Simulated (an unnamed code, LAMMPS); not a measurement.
**An extra electron or hole in amorphous La2O3 (95 atoms)**

Aim: add and remove one electron in amorphous La2O3 (95 atoms), with atoms held and relaxed, and read trapping energy and localisation.

Main program and level: unnamed code; Kohn-Sham DFT, r2SCAN, PAW (set soft_2), plane waves.

### Step 1. Set-up

The cell holds 95 atoms: 38 La and 57 O. Its edges and angles: a = 11.951 Å, b = 11.951 Å, c = 11.951 Å, α = 90.0°, β = 90.0°, γ = 90.0°. 95 atoms (38 Nd, 57 O) placed at random at 6.66 g/cm³, melted at 5000 K for 10 ps at fixed volume with the Morse and Coulomb pair potential with partial charges (Pedone, Malavasi, Menziani, Cormack and Segre, J. Phys. Chem. B 110, 11780 (2006)). Quenched from 5000 K to 300 K at 20 K/ps and fixed volume, held 5 ps, then minimised at fixed cell. Then Nd was replaced by La and the cell scaled by 1.023 (the potential has no terms for the new elements, so the cell is a start for a DFT relaxation).

What the set-up can't give: The quench rate of 20 K/ps is many orders above laboratory rates, so the cell is likely richer in defects and strain than a real sample. The starting topology of bonds comes from the classical model, and needn't be the one that DFT or experiment would give. The Brillouin zone is sampled at Γ only, in a cell whose shortest periodic width is 12 Å. Spin–orbit coupling is left out, which matters for the levels of the heavy elements.

### Step 2. Single point at the start

A single point comes first, to see the forces before anything moves.

input.yaml

```yaml
crystal:
  lattice:
    - [11.95069, 0.0, 0.0]
    - [0.0, 11.95069, 0.0]
    - [0.0, 0.0, 11.95069]
  atoms:
    - { symbol: La, position: [0.13608, 0.43141, 0.0955] }
    - { symbol: La, position: [0.94028, 0.97186, 0.13608] }
    - { symbol: La, position: [0.17681, 0.34373, 0.71682] }
    - { symbol: La, position: [0.43849, 0.35597, 0.92202] }
    - { symbol: La, position: [0.45794, 0.90192, 0.2907] }
    - { symbol: La, position: [0.1852, 0.2912, 0.43119] }
    - { symbol: La, position: [0.31663, 0.84541, 0.58176] }
    - { symbol: La, position: [0.87028, 0.4167, 0.58673] }
    - { symbol: La, position: [0.94895, 0.23018, 0.27572] }
    - { symbol: La, position: [0.25584, 0.11002, 0.10777] }
    - { symbol: La, position: [0.5712, 0.8453, 0.68358] }
    - { symbol: La, position: [0.32099, 0.62303, 0.80415] }
    - { symbol: La, position: [0.47261, 0.63482, 0.11947] }
    - { symbol: La, position: [0.18663, 0.74603, 0.13997] }
    - { symbol: La, position: [0.76162, 0.37549, 0.98571] }
    - { symbol: La, position: [0.98174, 0.20718, 0.90162] }
    - { symbol: La, position: [0.76302, 0.90325, 0.38003] }
    - { symbol: La, position: [0.85884, 0.75079, 0.62793] }
    - { symbol: La, position: [0.64504, 0.14403, 0.14141] }
    - { symbol: La, position: [0.76365, 0.73504, 0.11806] }
    - { symbol: La, position: [0.78882, 0.93727, 0.88921] }
    - { symbol: La, position: [0.63462, 0.16631, 0.76295] }
    - { symbol: La, position: [0.4223, 0.35472, 0.23883] }
    - { symbol: La, position: [0.9736, 0.60716, 0.91725] }
    - { symbol: La, position: [0.70143, 0.1648, 0.45826] }
    - { symbol: La, position: [0.97063, 0.62824, 0.30923] }
    - { symbol: La, position: [0.10354, 0.9307, 0.38674] }
    - { symbol: La, position: [0.6145, 0.64978, 0.41197] }
    - { symbol: La, position: [0.29126, 0.59813, 0.40511] }
    - { symbol: La, position: [0.6419, 0.60746, 0.84468] }
    - { symbol: La, position: [0.98061, 0.07109, 0.62432] }
    - { symbol: La, position: [0.31039, 0.08691, 0.76013] }
    - { symbol: La, position: [0.70473, 0.41147, 0.30415] }
    - { symbol: La, position: [0.11674, 0.88321, 0.85445] }
    - { symbol: La, position: [0.41855, 0.12743, 0.47281] }
    - { symbol: La, position: [0.50812, 0.42897, 0.6137] }
    - { symbol: La, position: [0.45804, 0.90707, 0.96839] }
    - { symbol: La, position: [0.07184, 0.59732, 0.64303] }
    - { symbol: O, position: [0.2926, 0.55538, 0.19924] }
    - { symbol: O, position: [0.69371, 0.79146, 0.52625] }
    - { symbol: O, position: [0.82481, 0.07341, 0.30374] }
    - { symbol: O, position: [0.62949, 0.79083, 0.26445] }
    - { symbol: O, position: [0.43228, 0.73627, 0.42954] }
    - { symbol: O, position: [0.13129, 0.93755, 0.18624] }
    - { symbol: O, position: [0.01666, 0.75209, 0.74662] }
    - { symbol: O, position: [0.04072, 0.60654, 0.12225] }
    - { symbol: O, position: [0.6705, 0.48038, 0.50142] }
    - { symbol: O, position: [0.31074, 0.19794, 0.3045] }
    - { symbol: O, position: [0.39155, 0.81242, 0.78224] }
    - { symbol: O, position: [0.96427, 0.01719, 0.83037] }
    - { symbol: O, position: [0.87855, 0.54808, 0.73335] }
    - { symbol: O, position: [0.77224, 0.08311, 0.6251] }
    - { symbol: O, position: [0.79539, 0.29724, 0.16747] }
    - { symbol: O, position: [0.30126, 0.95474, 0.41285] }
    - { symbol: O, position: [0.93181, 0.61371, 0.50162] }
    - { symbol: O, position: [0.97318, 0.26475, 0.69495] }
    - { symbol: O, position: [0.58476, 0.01404, 0.39742] }
    - { symbol: O, position: [0.36214, 0.41843, 0.4395] }
    - { symbol: O, position: [0.73782, 0.77751, 0.77821] }
    - { symbol: O, position: [0.37568, 0.80146, 0.14214] }
    - { symbol: O, position: [0.77592, 0.57452, 0.98949] }
    - { symbol: O, position: [0.44918, 0.5538, 0.94496] }
    - { symbol: O, position: [0.2993, 0.31762, 0.07371] }
    - { symbol: O, position: [0.44377, 0.99305, 0.62342] }
    - { symbol: O, position: [0.46697, 0.04221, 0.13006] }
    - { symbol: O, position: [0.60406, 0.9769, 0.83689] }
    - { symbol: O, position: [0.92445, 0.81863, 0.99656] }
    - { symbol: O, position: [0.14504, 0.72456, 0.34988] }
    - { symbol: O, position: [0.83658, 0.30781, 0.42723] }
    - { symbol: O, position: [0.17362, 0.2076, 0.85219] }
    - { symbol: O, position: [0.77596, 0.18861, 0.91051] }
    - { symbol: O, position: [0.35918, 0.42353, 0.74426] }
    - { symbol: O, position: [0.75002, 0.97932, 0.08004] }
    - { symbol: O, position: [0.97269, 0.39257, 0.97555] }
    - { symbol: O, position: [0.5824, 0.25284, 0.31787] }
    - { symbol: O, position: [0.10332, 0.42865, 0.5503] }
    - { symbol: O, position: [0.02952, 0.14925, 0.10126] }
    - { symbol: O, position: [0.19488, 0.72266, 0.94408] }
    [... 11 atom lines left out ...]
    - { symbol: O, position: [0.90051, 0.81888, 0.26022] }
    - { symbol: O, position: [0.593, 0.75122, 0.0025] }
    - { symbol: O, position: [0.26968, 0.20677, 0.59374] }
    - { symbol: O, position: [0.63273, 0.39821, 0.81312] }
    - { symbol: O, position: [0.52972, 0.62728, 0.68043] }
    - { symbol: O, position: [0.13673, 0.51666, 0.81122] }
kpoints:
  mp_grid: { grid: [1, 1, 1] }
hamiltonian:
  xc: r2scan
scf:
  occupations: { method: fermi_dirac, width: 0.025 }
output:
  forces: true
```

Command:

```bash
$ dft run input.yaml --threads 8 --pin off --max-ram 15872MiB --backend cpu --events-out ev --progress --plain --runs-dir out
```

Numbers of over 12 decimals in the logs are rounded to 6 here.

The log of the run:

```text
[...]
Pseudopotentials: kind: paw
Pseudopotential: La, paw, valence charge 11, recommended cutoff 500 eV (meta_gga), La.paw
Pseudopotential: O, paw, valence charge 6, recommended cutoff 500 eV (meta_gga), O.paw
[... 6 lines on functional and potentials left out ...]
Crystal: 95 atoms, lattice volume = 1706.785 Å³
Basis set: ecut = 500 eV, 43387 PW (Γ), exchange–correlation on 360×360×360 points (64 copies of the dense FFT grid, shifted against one another)
Bands: 475, of which v1, the nominal top of the filled ones, is band 380 counted from 1 (379 counted from 0)
Symmetry: 1 space group operations
Space group: P1 (ITA 1), of the structure as read, at distance tolerance 1.2e-4 Å
k-points: 1
[... 7 lines on functional and potentials left out ...]
Initial density: superposition of atomic densities (neutral atoms: chi_scale 0, normalization atom), corrected by the library's trained network
Initial wavefunctions: pseudopotential atomic-orbital guess
[...]
SCF iter   1: F=—  HF=-270649.433476 eV  |F-HF|=—  |Δ(HF+E_count)|=         —  Δρ=1.44e-2  dr2=5.09e0  dr2_τ=3.58e0  ethr=1.77e-3  ⟨swp⟩=6.0  Hψ=2074  notcnv=0  defer=49
preconditioner: auto → Resta (q_TF=auto, 2.384 Å⁻¹)  ε∞=4.1  [insulator: Δε(μ)=3.973 eV  Ē_g=13.321 eV  σ=0.025 eV  W_gap=1.00  n_scr=388 (ndim 8)  ℏωp=23.5 eV  f_vac=0.023  D(μ)=0.00/eV (n_scr^D=0)  ε∞_Penn≈4.1]
SCF iter   2: F=—  HF=-270651.500134 eV  |F-HF|=—  |Δ(HF+E_count)|=    2.07e0  Δρ=7.08e-3  dr2=4.11e-1  dr2_τ=1.91e-1  ethr=6.69e-4  ⟨swp⟩=4.0  Hψ=935  notcnv=0  defer=91
SCF iter   3: F=—  HF=-270651.435235 eV  |F-HF|=—  |Δ(HF+E_count)|=   6.49e-2  Δρ=2.67e-3  dr2=1.17e-1  dr2_τ=7.51e-3  ethr=5.41e-5  ⟨swp⟩=5.0  Hψ=706  notcnv=0  defer=56
automatic band count: iteration 3 solves 440 bands in place of 475: the levels show a gap, and the empty bands left out lie too high to hold charge; the band table lists the bands solved (type scf.n_extra_bands for more)
SCF iter   4: F=—  HF=-270651.416076 eV  |F-HF|=—  |Δ(HF+E_count)|=   1.92e-2  Δρ=7.90e-4  dr2=7.47e-3  dr2_τ=1.08e-3  ethr=1.54e-5  ⟨swp⟩=4.0  Hψ=678  notcnv=0  defer=56
SCF iter   5: F=—  HF=-270651.416708 eV  |F-HF|=—  |Δ(HF+E_count)|=   6.32e-4  Δρ=4.30e-4  dr2=2.94e-3  dr2_τ=4.16e-4  ethr=9.83e-7  ⟨swp⟩=2.0  Hψ=768  notcnv=0  defer=56
[...]
SCF iter  10: F=—  HF=-270651.416806 eV  |F-HF|=—  |Δ(HF+E_count)|=   6.05e-8  Δρ=4.97e-6  dr2=3.61e-7  dr2_τ=4.71e-8  ethr=2.24e-10  ⟨swp⟩=2.0  Hψ=764  notcnv=0  defer=56
SCF iter  11: F=-270651.416806 eV  HF=-270651.416806 eV  |F-HF|=1.17e-8  |Δ(HF+E_count)|=   6.62e-8  Δρ=1.58e-6  dr2=4.01e-8  dr2_τ=6.04e-9  ethr=1.32e-11  ⟨swp⟩=4.0  Hψ=1546  notcnv=0
SCF 1 converged in 11 iterations: F = -270651.416806 eV  dr2 = 4.01e-8
[...]
SCF converged after 11 iterations
Free energy (F): -270651.416806 eV
Harris-Foulkes:  -270651.416806 eV  (|F-HF|=1.17e-8)
Internal energy: -270651.416806 eV  (E = F + TS)
E sigma→0 (E₀):  -270651.416806 eV
Fermi energy:    10.147045 eV
--- Per-component energies (eV) ---
[...]
Σ components = -270651.416806   (vs F -270651.416806, Δ=0.00e0)
--- Forces (eV/Å), atoms counted from 1 ---
  atom   1  La    -0.03667932    -0.24320626     0.82417530
  atom   2  La     0.07990281    -0.04537189    -0.31480226
  atom   3  La     0.01324911     0.06206599     0.50576496
  atom   4  La     0.06005768    -0.26303643     0.26188622
[...]
atom  95  O     -0.06036162     0.45506545     0.10834469
  max |Σ_I F_I| component: 7.92e-5 eV/Å
```

Run time: 44 s. Hardware: 8 threads of Arm Neoverse V1, shared host; peak memory 5.4 GiB; 5.4 min of CPU time.

The r.m.s. force at the start is 0.27 eV/Å.

### Step 3. Relaxation

The atoms are relaxed in the fixed cell, aiming at the force tolerance of the input.

input.yaml

```yaml
crystal:
  lattice:
    - [11.95069, 0.0, 0.0]
    - [0.0, 11.95069, 0.0]
    - [0.0, 0.0, 11.95069]
  atoms:
    [... the 95 atom lines of step 2 ...]
kpoints:
  mp_grid: { grid: [1, 1, 1] }
hamiltonian:
  xc: r2scan
scf:
  occupations: { method: fermi_dirac, width: 0.025 }
output:
  forces: true
relax:
  f_tol: 0.05
  max_steps: 120
```

The log of the run:

```text
[...]
Crystal: 95 atoms, lattice volume = 1706.785 Å³
Basis set: ecut = 500 eV, 43387 PW (Γ), exchange–correlation on 360×360×360 points (64 copies of the dense FFT grid, shifted against one another)
Bands: 475, of which v1, the nominal top of the filled ones, is band 380 counted from 1 (379 counted from 0)
Symmetry: 1 space group operations
[...]
k-points: 1
[...]
SCF iter   1: F=—  HF=-270649.433477 eV  |F-HF|=—  |Δ(HF+E_count)|=         —  Δρ=1.44e-2  dr2=5.09e0  dr2_τ=3.58e0  ethr=1.77e-3  ⟨swp⟩=6.0  Hψ=2074  notcnv=0  defer=49
[...]
SCF iter   8: F=-270651.416781 eV  HF=-270651.416812 eV  |F-HF|=3.10e-5  |Δ(HF+E_count)|=   9.68e-6  Δρ=4.41e-5  dr2=4.03e-5  dr2_τ=1.65e-6  ethr=8.22e-9  ⟨swp⟩=2.0  Hψ=1508  notcnv=0
SCF 1 converged in 8 iterations: F = -270651.416781 eV  dr2 = 4.03e-5
[...]
relax step   1: F+E_penalty+E_count = -270651.41678076 eV  Δ(F+E_penalty+E_count) = +0.000e0 eV  max|allowed force component| = 1.081e0 eV/Å  Δτ_max = 0.0000 Å  (8 SCF iters, dr2 threshold 6.25e-5 eV, accepted)
[... from here on, the SCF cycles and remarks between the steps are left out ...]
relax step   2: F+E_penalty+E_count = -270652.18684355 eV  Δ(F+E_penalty+E_count) = -7.701e-1 eV  max|allowed force component| = 1.081e0 eV/Å  Δτ_max = 0.1956 Å  (7 SCF iters, dr2 threshold 7.30e-5 eV, accepted)
relax step   3: F+E_penalty+E_count = -270652.94929648 eV  Δ(F+E_penalty+E_count) = -7.625e-1 eV  max|allowed force component| = 4.287e-1 eV/Å  Δτ_max = 0.0704 Å  (6 SCF iters, dr2 threshold 7.31e-5 eV, accepted)
relax step   4: F+E_penalty+E_count = -270653.40097815 eV  Δ(F+E_penalty+E_count) = -4.517e-1 eV  max|allowed force component| = 2.589e-1 eV/Å  Δτ_max = 0.2000 Å  (7 SCF iters, dr2 threshold 2.89e-5 eV, accepted)
relax step   5: F+E_penalty+E_count = -270653.61131368 eV  Δ(F+E_penalty+E_count) = -2.103e-1 eV  max|allowed force component| = 1.095e-1 eV/Å  Δτ_max = 0.2000 Å  (8 SCF iters, dr2 threshold 1.05e-5 eV, accepted)
relax step   6: F+E_penalty+E_count = -270653.70756921 eV  Δ(F+E_penalty+E_count) = -9.626e-2 eV  max|allowed force component| = 1.347e-1 eV/Å  Δτ_max = 0.2000 Å  (10 SCF iters, accepted)
relax step   7: F+E_penalty+E_count = -270653.78702063 eV  Δ(F+E_penalty+E_count) = -7.945e-2 eV  max|allowed force component| = 1.698e-1 eV/Å  Δτ_max = 0.1950 Å  (8 SCF iters, dr2 threshold 3.24e-6 eV, accepted)
relax step   8: F+E_penalty+E_count = -270653.85909898 eV  Δ(F+E_penalty+E_count) = -7.208e-2 eV  max|allowed force component| = 1.441e-1 eV/Å  Δτ_max = 0.1907 Å  (7 SCF iters, dr2 threshold 2.88e-5 eV, accepted)
relax step   9: F+E_penalty+E_count = -270653.97596418 eV  Δ(F+E_penalty+E_count) = -1.169e-1 eV  max|allowed force component| = 1.011e-1 eV/Å  Δτ_max = 0.2000 Å  (7 SCF iters, dr2 threshold 1.50e-5 eV, accepted)
relax step  10: F+E_penalty+E_count = -270654.02053939 eV  Δ(F+E_penalty+E_count) = -4.458e-2 eV  max|allowed force component| = 3.704e-1 eV/Å  Δτ_max = 0.1959 Å  (8 SCF iters, dr2 threshold 5.04e-6 eV, accepted)
relax step  11: F+E_penalty+E_count = -270654.13504718 eV  Δ(F+E_penalty+E_count) = -1.145e-1 eV  max|allowed force component| = 8.439e-2 eV/Å  Δτ_max = 0.2000 Å  (7 SCF iters, dr2 threshold 6.76e-5 eV, accepted)
relax step  12: F+E_penalty+E_count = -270654.20041372 eV  Δ(F+E_penalty+E_count) = -6.537e-2 eV  max|allowed force component| = 8.248e-2 eV/Å  Δτ_max = 0.2000 Å  (10 SCF iters, accepted)
relax step  13: F+E_penalty+E_count = -270654.17502654 eV  Δ(F+E_penalty+E_count) = +2.539e-2 eV  max|allowed force component| = 2.655e-1 eV/Å  Δτ_max = 0.1912 Å  (10 SCF iters, rejected (line search))
relax step  14: F+E_penalty+E_count = -270654.22712200 eV  Δ(F+E_penalty+E_count) = -2.671e-2 eV  max|allowed force component| = 5.706e-2 eV/Å  Δτ_max = 0.0956 Å  (10 SCF iters, accepted)
relax step  15: F+E_penalty+E_count = -270654.24986676 eV  Δ(F+E_penalty+E_count) = -2.274e-2 eV  max|allowed force component| = 6.982e-2 eV/Å  Δτ_max = 0.0977 Å  (8 SCF iters, accepted)
relax step  16: F+E_penalty+E_count = -270654.27475959 eV  Δ(F+E_penalty+E_count) = -2.489e-2 eV  max|allowed force component| = 8.124e-2 eV/Å  Δτ_max = 0.1471 Å  (10 SCF iters, accepted)
relax step  17: F+E_penalty+E_count = -270654.29204599 eV  Δ(F+E_penalty+E_count) = -1.729e-2 eV  max|allowed force component| = 2.486e-1 eV/Å  Δτ_max = 0.1947 Å  (8 SCF iters, dr2 threshold 6.60e-6 eV, accepted)
relax step  18: F+E_penalty+E_count = -270654.37444396 eV  Δ(F+E_penalty+E_count) = -8.240e-2 eV  max|allowed force component| = 9.377e-2 eV/Å  Δτ_max = 0.2000 Å  (7 SCF iters, dr2 threshold 6.18e-5 eV, accepted)
relax step  19: F+E_penalty+E_count = -270654.42007239 eV  Δ(F+E_penalty+E_count) = -4.563e-2 eV  max|allowed force component| = 5.693e-2 eV/Å  Δτ_max = 0.2000 Å  (10 SCF iters, accepted)
relax step  20: F+E_penalty+E_count = -270654.41052909 eV  Δ(F+E_penalty+E_count) = +9.543e-3 eV  max|allowed force component| = 2.042e-1 eV/Å  Δτ_max = 0.1704 Å  (10 SCF iters, rejected (line search))
relax step  21: F+E_penalty+E_count = -270654.43621883 eV  Δ(F+E_penalty+E_count) = -1.615e-2 eV  max|allowed force component| = 3.470e-2 eV/Å  Δτ_max = 0.0852 Å  (8 SCF iters, accepted)
[...]
SCF iter   2: F=-270654.436219 eV  HF=-270654.436219 eV  |F-HF|=1.60e-8  |Δ(HF+E_count)|=   2.21e-8  Δρ=1.25e-6  dr2=3.24e-8  dr2_τ=2.04e-9  ethr=1.14e-11  ⟨swp⟩=3.0  Hψ=1237  notcnv=0
SCF 22 converged in 2 iterations: F = -270654.436219 eV  dr2 = 3.24e-8
SCF converged after 2 iterations
Free energy (F): -270654.436219 eV
[...]
Internal energy: -270654.436219 eV  (E = F + TS)
E sigma→0 (E₀):  -270654.436219 eV
Fermi energy:    10.208866 eV
[...]
Σ components = -270654.436219   (vs F -270654.436219, Δ=0.00e0)
--- Forces (eV/Å), atoms counted from 1 ---
  atom   1  La    -0.00417811    -0.00363064     0.00961520
  atom   2  La    -0.00898690    -0.00330804     0.00264144
  atom   3  La    -0.01374441    -0.00052624    -0.01316109
  atom   4  La     0.00349478    -0.00558191     0.01108850
[...]
atom  95  O     -0.01046068     0.00217938     0.00258019
  max |Σ_I F_I| component: 1.52e-4 eV/Å
--- Relaxed structure (21 steps of the walk, 19 accepted, 0 SCFs on fresh bases) ---
  F+E_penalty+E_count = -270654.43621883 eV   max|allowed force component| = 3.470e-2 eV/Å
  atoms:
    - { symbol: La, position: [0.124308, 0.422812, 0.101310] }
    - { symbol: La, position: [0.965528, 0.948249, 0.121740] }
    - { symbol: La, position: [0.163762, 0.356435, 0.728931] }
    - { symbol: La, position: [0.444280, 0.367790, 0.938537] }
[...]
- { symbol: O, position: [0.134418, 0.539170, 0.780842] }
```

Run time: 11 min. Hardware: 8 threads; peak memory 5.3 GiB.

The relaxation converged after 21 steps, 3.02 eV below its start, with a largest force component of 0.035 eV/Å.

[end of part 1 of 4]

[Logs are printed without paths, hosts, clocks, repeated set-up lines and the standing remarks that a program may print on its own settings, such as how far it seeks lower states.]

[Hosts, paths, dates, database ids (printed as entryN), source tags and the programs' standing remarks are cut or masked in the printed files.]
